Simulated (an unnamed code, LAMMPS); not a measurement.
## Aqueous N(CH3)4+ and TFSI-, 0.9 mol of salt per kg of water at 300 K (212 atoms): a reference run and its variants

Density of this cell: 1.09 g/cm³. The cell holds 212 atoms: 6 C, 2 N, 132 H, 2 S, 64 O and 6 F. Cell: a = 12.971 Å, b = 12.971 Å, c = 12.971 Å, α = 90.0°, β = 90.0°, γ = 90.0°. 60 H2O, 1 N(CH3)4+, 1 TFSI- placed at random, at 1.09 g/cm³; overlaps pushed apart, then 10 ps at 420 K with MMFF94 bonds, angles, torsions, charges and radii (Halgren, J. Comput. Chem. 17, 490 (1996)) in harmonic and 12-6 forms; SPC/E water (Berendsen, Grigera and Straatsma, J. Phys. Chem. 91, 6269 (1987)). Snapshot after 20 ps at 300 K and fixed volume.

Geometry: as in the input.

Reference run: Kohn-Sham DFT, PBE+D4, PAW (set soft_2), plane waves (unnamed code), cutoff 420 eV, Γ point, fermi-dirac smearing of 0.025 eV.

- r.m.s. force component: 0.6196 eV/Å
- pressure: -1.625 GPa
- gap (highest filled to lowest empty level): 3.811 eV
- SCF cycles: 10
- time: 17 s on 4 threads of AMD EPYC 9R45, shared host

Q: Estimate how much each variant changes the results, and its time and memory.
- functional BLYP+D4
- functional LDA (no dispersion)
- dispersion D3(BJ)+ATM
- cutoff 350 eV
- basis.precision = "f64", crystal.symmetry.detect = false and scf.eigensolver.kind = "davidson"

Differences are against the plane-wave reference (Kohn-Sham DFT, PBE+D4, PAW (set soft_2), plane waves), whose r.m.s. force component is 0.620 eV/Å. Energies are set beside the reference only for runs with its functional, potentials and electron count. The program adds a Pulay correction for the finite basis to its stress, so pressure follows the cutoff otherwise than in a code without one. Times are for 4 threads of AMD EPYC 9R45, shared host. The reference's time includes grids, which some other runs skip.

| run | Δ force, r.m.s. (meV/Å) | share of r.m.s. force (%) | Δ energy (meV/atom) | Δ pressure (GPa) | Δ gap (eV) | cycles | time | host memory (GiB) |
| --- | --- | --- | --- | --- | --- | --- | --- | --- |
| reference | - | - | - | - | - | 10 | 17 s | 3.3 |
| functional BLYP+D4 | 67.6 | 10.9 | - | 0.188 | 0.019 | 26 | 77 s | 3.3 |
| functional LDA (no dispersion) | 217 | 35.0 | - | -1.51 | -0.233 | 11 | 15 s | 3.1 |
| dispersion D3(BJ)+ATM | 5.65 | 0.912 | - | 0.022 | 0 | 10 | 16 s | 3.3 |
| cutoff 350 eV | 13.5 | 2.18 | 39.3 | 0.0729 | -0.0087 | 11 | 15 s | 2.6 |
| basis.precision = "f64", crystal.symmetry.detect = false and scf.eigensolver.kind = "davidson" | 0.012 | 0.0019 | - | 0 | 0 | 10 | 33 s | 3.6 |

Among the changes of functional, dispersion, potentials or spin set against this reference, functional LDA (no dispersion) moves the forces most, by 217 meV/Å r.m.s. (35 %). Among numerical settings the force difference runs from 0.012 meV/Å (basis.precision = "f64", crystal.symmetry.detect = false and scf.eigensolver.kind = "davidson") to 14 meV/Å (cutoff 350 eV). 

[Hosts, paths, dates, database ids (printed as entryN), source tags and the programs' standing remarks are cut or masked in the printed files.]

[The MMFF94 radii named for the starting cell were scaled by 0.96; in molecules described by MMFF94, hydrogen bound to N, O or S took a small fixed 12-6 site in their place.]
